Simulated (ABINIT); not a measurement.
# How the form of the self-energy moves the gap of BN (P6_3/mmc)

Wanted: the gap of BN (P6_3/mmc) under several approximations, with cost.

Method: PBE and many-body steps on it, plane waves, in ABINIT 10.8.3.

**The experiments to reproduce.**

- Gap 5.98 eV: direct gap suggested from cathodoluminescence and absorption; cathodoluminescence and optical absorption; bulk crystal (high-quality single crystal, earlier work) (quoted in “Near band gap photoluminescence properties of hexagonal boron nitride”, 2008, arxiv:0804.2760).

## 1. The starting structure

Symmetry: P6_3/mmc, No. 194, hexagonal system. Conventional cell: a = 2.504 Å, b = 2.504 Å, c = 6.661 Å, α = 90.00°, β = 90.00°, γ = 120.00°. B has 3 N at 1.45 Å nearest. Nearest to N lie 3 B at 1.45 Å. Farther neighbours and most contacts between anions are not listed.

The cell and positions come from the Crystallography Open Database and are kept as given unless a step says otherwise.

## 2. Empty states on the mesh, 6×6×4 mesh, 123 bands

This step: ABINIT 10.8.3; DFT, PBE, plane waves, norm-conserving pseudopotentials.

The sums over transitions need many empty states on a uniform mesh; this step solves for them.

Contents of run.abi:

```
acell 3*1.0 Angstrom
rprim 
  2.503989999987 0.000000000003 0.000000000000
  -1.251994999996 2.168518950810 0.000000000000
  0.000000000000 0.000000000000 6.661200000000
ntypat 2
znucl 5 7
natom 4
typat 1 1 2 2
xred 
  0.333333333333 0.666666666667 0.250000000000
  0.666666666667 0.333333333333 0.750000000000
  0.333333333333 0.666666666667 0.750000000000
  0.666666666667 0.333333333333 0.250000000000
pp_dirpath "pseudos"
pseudos "B.upf, N.upf"
ecut 36
ngkpt 6 6 4
nshiftk 1
shiftk 0 0 0
kptopt 1
chksymbreak 0
irdden 1
istwfk *1
nband 123
prtvol 0
optdriver 6
gwr_task "HDIAGO"
paral_kgb 0
occopt 1
indata_prefix "in"
outdata_prefix "out"
tmpdata_prefix "tmp"
```

Started as:

```console
OMP_NUM_THREADS=1 mpirun -n 8 abinit run.abi > log
```

Output:

```text
.Version 10.8.3 of ABINIT. v10.8.2 released Aug 2026.

 Symmetries : space group P6_3/m m c (#194); Bravais hP (primitive hexag.)
[... echo of the input left out ...]
== DATASET  1 ==================================================================
-   mpi_nproc: 8, omp_nthreads: 1 (-1 if OMP is not activated)

--- !DatasetInfo
iteration_state: {dtset: 1, }
dimensions: {natom: 4, nkpt: 21, mband: 123, nsppol: 1, nspinor: 1, nspden: 1, mpw: 2542, }
cutoff_energies: {ecut:  36.0, pawecutdg:  -1.0, }
[...]
Indirect band gap semiconductor
 Fundamental gap:     4.314 (eV)
   VBM:     2.782 (eV) at k: [ 3.3333E-01,  3.3333E-01,  5.0000E-01]
   CBM:     7.096 (eV) at k: [ 5.0000E-01,  0.0000E+00,  0.0000E+00]
 Direct gap:         4.670 (eV) at k: [ 3.3333E-01,  3.3333E-01,  5.0000E-01]

== END DATASET(S) ==============================================================
================================================================================

 -outvars: echo values of variables after computation  --------
           etotal      0.0000000000E+00
            nband         123
             nkpt          21
          spgroup         194
 [... the other variables as echoed above ...]

 Calculation completed.
```

Elapsed: 2 min, on 8 MPI ranks of Arm Neoverse V1, shared host; peak memory 3.2 GiB; 14 min of CPU time.

This step gave:

```yaml
gap: 4.314 eV
k_of_the_valence_top: 0.3333, 0.3333, 0.5
k_of_the_conduction_bottom: 0.5, 0, 0
least_direct_gap: 4.670 eV
k_points_computed: 21
lowest_point_of_the_top_converged_band_above_the_valence_top: 107.8822 eV
```

On this mesh the gap is 4.314 eV.

The density comes from a self-consistent run that is not shown.

## 3. Screening, 6×6×4 mesh, 115 bands, screening to 190.5 eV

The RPA dielectric matrix is built and inverted for each q.

This step: RPA screening on PBE, plane waves, norm-conserving pseudopotentials.

run.abi: that of step 2 with these lines changed.

```diff
@@ -22,10 +22,11 @@
 chksymbreak 0
-irdden 1
 istwfk *1
-nband 123
-prtvol 0
-optdriver 6
-gwr_task "HDIAGO"
-paral_kgb 0
 occopt 1
+irdwfk 1
+optdriver 3
+nband 115
+ecuteps 7
+inclvkb 2
+awtr 1
+symchi 1
 indata_prefix "in"
```

Output:

```text
.Version 10.8.3 of ABINIT. v10.8.2 released Aug 2026.

 Symmetries : space group P6_3/m m c (#194); Bravais hP (primitive hexag.)
[... echo of the input left out ...]
== DATASET  1 ==================================================================
-   mpi_nproc: 8, omp_nthreads: 1 (-1 if OMP is not activated)

--- !DatasetInfo
iteration_state: {dtset: 1, }
dimensions: {natom: 4, nkpt: 21, mband: 115, nsppol: 1, nspinor: 1, nspden: 1, mpw: 2542, }
cutoff_energies: {ecut:  36.0, pawecutdg:  -1.0, }
electrons: {nelect:   1.60000000E+01, charge:   0.00000000E+00, occopt:   1.00000000E+00, tsmear:   1.00000000E-02, }

 SCREENING: Calculation of the susceptibility and dielectric matrices

 Based on a program developped by R.W. Godby, V. Olevano, G. Onida, and L. Reining.
 Incorporated in ABINIT by V. Olevano, G.-M. Rignanese, and M. Torrent.
.Using double precision arithmetic ; gwpc =  8

[... cell and pseudopotentials left out ...]
--------------------------------------------------------------------------------

 ==== K-mesh for the wavefunctions ====
 Number of points in the irreducible wedge :    21
[... list of points left out ...]
 Together with 24 symmetry operations and time-reversal symmetry
 yields   144 points in the full Brillouin Zone.

 ==== Q-mesh for the screening function ====
 Number of points in the irreducible wedge :    21
[... list of points left out ...]
 Together with 24 symmetry operations and time-reversal symmetry
 yields   144 points in the full Brillouin Zone.

 setmesh: FFT mesh size selected  =    15x   15x   50
          total number of points  =        11250

 vcoul_init : cutoff-mode = AUXILIARY_FUNCTION
 q-points for optical limit:   1
     1)      0.000010    0.000020    0.000030

- screening: taking advantage of time-reversal symmetry
- Maximum band index for partially occupied states nbvw = 8
- Remaining bands to be divided among processors   nbcw = 107
- Number of bands treated by each node ~13

 Number of electrons calculated from density =   16.0000; Expected =   16.0000
 average of density, n =  0.065550
 r_s =    1.5386
 omega_plasma =   24.6969 [eV]

 calculating chi0 at frequencies [eV] :
  1    0.000000E+00    0.000000E+00
  2    0.000000E+00    2.469694E+01

--------------------------------------------------------------------------------
  q-point number  1        q = ( 0.000000, 0.000000, 0.000000) [r.l.u.]
--------------------------------------------------------------------------------
[... chi0 elements left out ...]
 For q-point:  0.000010 0.000020 0.000030
  dielectric constant =   4.2250
  dielectric constant without local fields =   4.5496

  Average fulfillment of the sum rule on Im[epsilon] for q-point    1 :     86.86  [%]
[... wings left out ...]
  q-point number  2        q = ( 0.166667, 0.000000, 0.000000) [r.l.u.]
--------------------------------------------------------------------------------
[... chi0 elements left out ...]
  Average fulfillment of the sum rule on Im[epsilon] for q-point    2 :     91.97  [%]

 [... 19 further q-points ...]
```

Elapsed: 2 min, on 8 MPI ranks; peak memory 1.4 GiB; 13 min of CPU time.

This step gave:

```
ε∞ with local fields, on this mesh, along the program's q direction : 4.225
the same without local fields                                       : 4.550
plasma frequency                                                    : 24.70 eV
plane waves in the screening matrix                                 : 213
```

Local fields lower ε∞ by 7 %. On a Γ-centred mesh this coarse the value itself is usually too large, while a short band sum pulls it down.

## 4. G0W0, Godby-Needs plasmon pole

The self-energy is evaluated for the states that the input lists, and the levels follow from it, in one-shot runs by the linearised quasiparticle equation.

This step: G0W0 on PBE, plane waves, norm-conserving pseudopotentials.

run.abi: that of step 3 with these lines changed.

```diff
@@ -25,8 +25,19 @@
 irdwfk 1
-optdriver 3
+optdriver 4
 nband 115
+gwcalctyp 0
+ecutsigx 36
+symsigma 1
+nkptgw 3
+kptgw 
+  0.3333333333 0.3333333333 0.5000000000
+  0.5000000000 0.0000000000 0.0000000000
+  0.0000000000 0.0000000000 0.0000000000
+bdgw 
+  7 10
+  7 10
+  7 10
 ecuteps 7
-inclvkb 2
-awtr 1
-symchi 1
+irdscr 1
+ppmodel 1
 indata_prefix "in"
```

Output:

```text
.Version 10.8.3 of ABINIT. v10.8.2 released Aug 2026.

 Symmetries : space group P6_3/m m c (#194); Bravais hP (primitive hexag.)
[... echo of the input left out ...]
== DATASET  1 ==================================================================
-   mpi_nproc: 8, omp_nthreads: 1 (-1 if OMP is not activated)

--- !DatasetInfo
iteration_state: {dtset: 1, }
dimensions: {natom: 4, nkpt: 21, mband: 115, nsppol: 1, nspinor: 1, nspden: 1, mpw: 2542, }
cutoff_energies: {ecut:  36.0, pawecutdg:  -1.0, }
electrons: {nelect:   1.60000000E+01, charge:   0.00000000E+00, occopt:   1.00000000E+00, tsmear:   1.00000000E-02, }

 SIGMA: Calculation of the GW corrections

 Based on a program developped by R.W. Godby, V. Olevano, G. Onida, and L. Reining.
 Incorporated in ABINIT by V. Olevano, G.-M. Rignanese, and M. Torrent.
.Using double precision arithmetic ; gwpc =  8

[... cell and pseudopotentials left out ...]
--------------------------------------------------------------------------------

 ==== K-mesh for the wavefunctions ====
 Number of points in the irreducible wedge :    21
[... list of points left out ...]
 Together with 24 symmetry operations and time-reversal symmetry
 yields   144 points in the full Brillouin Zone.

 ==== Q-mesh for screening function ====
 Number of points in the irreducible wedge :    21
[... list of points left out ...]
 Together with 24 symmetry operations and time-reversal symmetry
 yields   144 points in the full Brillouin Zone.

 vcoul_init : cutoff-mode = AUXILIARY_FUNCTION
 q-points for optical limit:   1
     1)      0.000010    0.000020    0.000030
 setmesh: FFT mesh size selected  =    24x   24x   72
          total number of points  =        41472

 Number of electrons calculated from density =   16.0000; Expected =   16.0000
 average of density, n =  0.065550
 r_s =    1.5386
 omega_plasma =   24.6969 [eV]

 === KS Band Gaps ===
  >>>> For spin  1
   Minimum direct gap =   4.6696 [eV], located at k-point      :   0.3333  0.3333  0.5000
   Fundamental gap    =   4.3142 [eV], Top of valence bands at :   0.3333  0.3333  0.5000
                                       Bottom of conduction at :   0.5000  0.0000  0.0000
 SIGMA fundamental parameters:
 PLASMON POLE MODEL  1
 number of plane-waves for SigmaX                 2481
 number of plane-waves for SigmaC and W            213
 number of plane-waves for wavefunctions          2481
 number of bands                                   115
 number of independent spin polarizations            1
 number of spinorial components                      1
 number of k-points in IBZ                          21
 number of q-points in IBZ                          21
 number of symmetry operations                      24
 number of k-points in BZ                          144
 number of q-points in BZ                          144
 number of frequencies for dSigma/dE                 9
 frequency step for dSigma/dE [eV]                0.25
 number of omega for Sigma on real axis              0
 max omega for Sigma on real axis  [eV]           0.00
 zcut for avoiding poles [eV]                     0.10

 EPSILON^-1 parameters (SCR file):
 dimension of the eps^-1 matrix on file            213
 dimension of the eps^-1 matrix used               213
 number of plane-waves for wavefunctions          2481
 number of bands                                   115
 number of q-points in IBZ                          21
 number of frequencies                               2
 number of real frequencies                          1
 number of imag frequencies                          1

 matrix elements of self-energy operator (all in [eV])

 Perturbative Calculation

--- !SelfEnergy_ee
iteration_state: {dtset: 1, }
kpoint     : [   0.333,    0.333,    0.500, ]
spin       : 1
KS_gap     :    4.670
QP_gap     :    6.242
Delta_QP_KS:    1.573
data: !SigmaeeData |
     Band     E0 <VxcDFT>   SigX SigC(E0)      Z dSigC/dE  Sig(E)    E-E0       E
        7   2.782 -16.630 -19.896   2.406   0.805  -0.242 -17.322  -0.691   2.090
        8   2.782 -16.630 -19.896   2.406   0.805  -0.242 -17.322  -0.691   2.090
        9   7.451 -10.920  -5.627  -4.234   0.832  -0.201 -10.039   0.881   8.333
       10   7.451 -10.920  -5.627  -4.234   0.832  -0.201 -10.039   0.881   8.333

--- !SelfEnergy_ee
iteration_state: {dtset: 1, }
kpoint     : [   0.500,    0.000,    0.000, ]
spin       : 1
KS_gap     :    4.750
QP_gap     :    6.271
Delta_QP_KS:    1.521
data: !SigmaeeData |
     Band     E0 <VxcDFT>   SigX SigC(E0)      Z dSigC/dE  Sig(E)    E-E0       E
        7   1.355 -14.859 -18.586   2.532   0.805  -0.242 -15.821  -0.963   0.392
        8   2.345 -16.389 -19.872   2.537   0.803  -0.245 -17.149  -0.759   1.586
[...]
--- !SelfEnergy_ee
iteration_state: {dtset: 1, }
kpoint     : [   0.000,    0.000,    0.000, ]
spin       : 1
KS_gap     :    6.581
QP_gap     :    7.832
Delta_QP_KS:    1.251
data: !SigmaeeData |
     Band     E0 <VxcDFT>   SigX SigC(E0)      Z dSigC/dE  Sig(E)    E-E0       E
[...]
8   1.476 -18.428 -22.714   3.144   0.812  -0.232 -19.355  -0.926   0.549
        9   8.056  -8.607  -4.485  -3.743   0.854  -0.171  -8.283   0.325   8.381
       10  13.045 -13.671  -7.109  -4.862   0.803  -0.245 -12.306   1.365  14.410

== END DATASET(S) ==============================================================
================================================================================

 -outvars: echo values of variables after computation  --------
           etotal      0.0000000000E+00
            nband         115
             nkpt          21
          spgroup         194
 [... the other variables as echoed above ...]

 Calculation completed.
```

It took 30 s on 8 MPI ranks; peak memory 1.6 GiB.

This step gave:

```
G0W0 gap on the points computed              : 5.767 eV
starting gap on the mesh                     : 4.314 eV
k of the valence top                         : 0.3333, 0.3333, 0.5
k of the conduction bottom                   : 0.5, 0, 0
Z at the valence top                         : 0.805
Z at the conduction bottom                   : 0.84
least direct G0W0 gap on the computed points : 6.243 eV
```

The gap on the mesh goes from 4.31 eV to 5.77 eV, a correction of +1.45 eV.

## 5. G0W0, Hybertsen-Louie plasmon pole

run.abi: that of step 4 with these lines changed.

```diff
@@ -41,3 +41,3 @@
 irdscr 1
-ppmodel 1
+ppmodel 2
 indata_prefix "in"
```

Output:

```text
.Version 10.8.3 of ABINIT. v10.8.2 released Aug 2026.

 Symmetries : space group P6_3/m m c (#194); Bravais hP (primitive hexag.)
[... echo of the input left out ...]
== DATASET  1 ==================================================================
-   mpi_nproc: 8, omp_nthreads: 1 (-1 if OMP is not activated)

--- !DatasetInfo
iteration_state: {dtset: 1, }
dimensions: {natom: 4, nkpt: 21, mband: 115, nsppol: 1, nspinor: 1, nspden: 1, mpw: 2542, }
cutoff_energies: {ecut:  36.0, pawecutdg:  -1.0, }
electrons: {nelect:   1.60000000E+01, charge:   0.00000000E+00, occopt:   1.00000000E+00, tsmear:   1.00000000E-02, }

 SIGMA: Calculation of the GW corrections

 Based on a program developped by R.W. Godby, V. Olevano, G. Onida, and L. Reining.
 Incorporated in ABINIT by V. Olevano, G.-M. Rignanese, and M. Torrent.
.Using double precision arithmetic ; gwpc =  8

[... cell and pseudopotentials left out ...]
--------------------------------------------------------------------------------

 ==== K-mesh for the wavefunctions ====
 Number of points in the irreducible wedge :    21
[... list of points left out ...]
 Together with 24 symmetry operations and time-reversal symmetry
 yields   144 points in the full Brillouin Zone.

 ==== Q-mesh for screening function ====
 Number of points in the irreducible wedge :    21
[... list of points left out ...]
 Together with 24 symmetry operations and time-reversal symmetry
 yields   144 points in the full Brillouin Zone.

 vcoul_init : cutoff-mode = AUXILIARY_FUNCTION
 q-points for optical limit:   1
     1)      0.000010    0.000020    0.000030
 setmesh: FFT mesh size selected  =    24x   24x   72
          total number of points  =        41472

 Number of electrons calculated from density =   16.0000; Expected =   16.0000
[...]
number of plane-waves for wavefunctions          2481
 number of bands                                   115
 number of q-points in IBZ                          21
 number of frequencies                               2
 number of real frequencies                          1
 number of imag frequencies                          1

 matrix elements of self-energy operator (all in [eV])

 Perturbative Calculation

--- !SelfEnergy_ee
iteration_state: {dtset: 1, }
kpoint     : [   0.333,    0.333,    0.500, ]
spin       : 1
KS_gap     :    4.670
QP_gap     :    6.512
Delta_QP_KS:    1.842
data: !SigmaeeData |
     Band     E0 <VxcDFT>   SigX SigC(E0)      Z dSigC/dE  Sig(E)    E-E0       E
        7   2.782 -16.630 -19.896   1.965   0.841  -0.189 -17.724  -1.094   1.688
        8   2.782 -16.630 -19.896   1.965   0.841  -0.189 -17.724  -1.094   1.688
        9   7.451 -10.920  -5.627  -4.425   0.862  -0.160 -10.172   0.748   8.200
[...]
--- !SelfEnergy_ee
iteration_state: {dtset: 1, }
kpoint     : [   0.500,    0.000,    0.000, ]
spin       : 1
KS_gap     :    4.750
QP_gap     :    6.530
Delta_QP_KS:    1.779
data: !SigmaeeData |
     Band     E0 <VxcDFT>   SigX SigC(E0)      Z dSigC/dE  Sig(E)    E-E0       E
[...]
--- !SelfEnergy_ee
iteration_state: {dtset: 1, }
kpoint     : [   0.000,    0.000,    0.000, ]
spin       : 1
KS_gap     :    6.581
QP_gap     :    7.961
Delta_QP_KS:    1.380
data: !SigmaeeData |
     Band     E0 <VxcDFT>   SigX SigC(E0)      Z dSigC/dE  Sig(E)    E-E0       E
[...]
9   8.056  -8.607  -4.485  -3.992   0.879  -0.138  -8.493   0.115   8.171
       10  13.045 -13.671  -7.109  -4.954   0.840  -0.190 -12.320   1.351  14.396

== END DATASET(S) ==============================================================
================================================================================

 -outvars: echo values of variables after computation  --------
           etotal      0.0000000000E+00
            nband         115
             nkpt          21
          spgroup         194
 [... the other variables as echoed above ...]

 Calculation completed.
```

The job ended after 18 s (8 MPI ranks; peak memory 1.5 GiB; 2.1 min of CPU time).

This step gave:

- G0W0 gap on the points computed: 6.017 eV
- starting gap on the mesh: 4.314 eV
- k of the valence top: 0.3333, 0.3333, 0.5
- k of the conduction bottom: 0.5, 0, 0
- Z at the valence top: 0.841
- Z at the conduction bottom: 0.867
- least direct G0W0 gap on the computed points: 6.512 eV

Against G0W0 in ABINIT (6×6×4 mesh, 115 bands, screening to 190.5 eV, Godby-Needs plasmon pole), the gap moves by +0.250 eV.

## 6. G0W0, von der Linden-Horsch plasmon pole

run.abi: that of step 5 with these lines changed.

```diff
@@ -41,3 +41,3 @@
 irdscr 1
-ppmodel 2
+ppmodel 3
 indata_prefix "in"
```

Output:

```text
.Version 10.8.3 of ABINIT. v10.8.2 released Aug 2026.

 Symmetries : space group P6_3/m m c (#194); Bravais hP (primitive hexag.)
[... echo of the input left out ...]
== DATASET  1 ==================================================================
-   mpi_nproc: 8, omp_nthreads: 1 (-1 if OMP is not activated)

--- !DatasetInfo
iteration_state: {dtset: 1, }
dimensions: {natom: 4, nkpt: 21, mband: 115, nsppol: 1, nspinor: 1, nspden: 1, mpw: 2542, }
cutoff_energies: {ecut:  36.0, pawecutdg:  -1.0, }
[...]
Band     E0 <VxcDFT>   SigX SigC(E0)      Z dSigC/dE  Sig(E)    E-E0       E
[...]
9   8.056  -8.607  -4.485  -4.123   0.896  -0.116  -8.608  -0.000   8.056
       10  13.045 -13.671  -7.109  -5.013   0.862  -0.161 -12.337   1.334  14.379

== END DATASET(S) ==============================================================
================================================================================

 -outvars: echo values of variables after computation  --------
           etotal      0.0000000000E+00
            nband         115
             nkpt          21
          spgroup         194
 [... the other variables as echoed above ...]

 Calculation completed.
```

The job ended after 17 s (8 MPI ranks; peak memory 1.4 GiB).

Numbers from this step:

```
G0W0 gap on the points computed              : 5.763 eV
starting gap on the mesh                     : 4.314 eV
k of the valence top                         : 0.3333, 0.3333, 0.5
k of the conduction bottom                   : 0.5, 0, 0
least direct G0W0 gap on the computed points : 6.252 eV
```

Against G0W0 in ABINIT (6×6×4 mesh, 115 bands, screening to 190.5 eV, Godby-Needs plasmon pole), the gap moves by −0.004 eV.

(Continued in part 2 of 2.)

[Paths, hosts, dates, memory and timing lines, banners, echoed tables and standing remarks are left out of the program output.]

[Logs are printed without paths, hosts, clocks, repeated set-up lines and the standing remarks that a program may print on its own settings, such as how far it seeks lower states.]

[Runs of the session that timed out or met a known fault of the program may be left out.]

[Hosts, paths, dates, database ids (printed as entryN), source tags and the programs' standing remarks are cut or masked in the printed files.]

[G0W0 gaps are taken among the corrected bands and points alone; a level outside them can change the order at an edge.]

[Where the unnamed code stands beside ABINIT at settings called matched, ABINIT's density can come from a denser mesh and the files from another edition; pairs whose starting gaps differed by over 0.03 eV were left out, so agreement reads better than it is.]
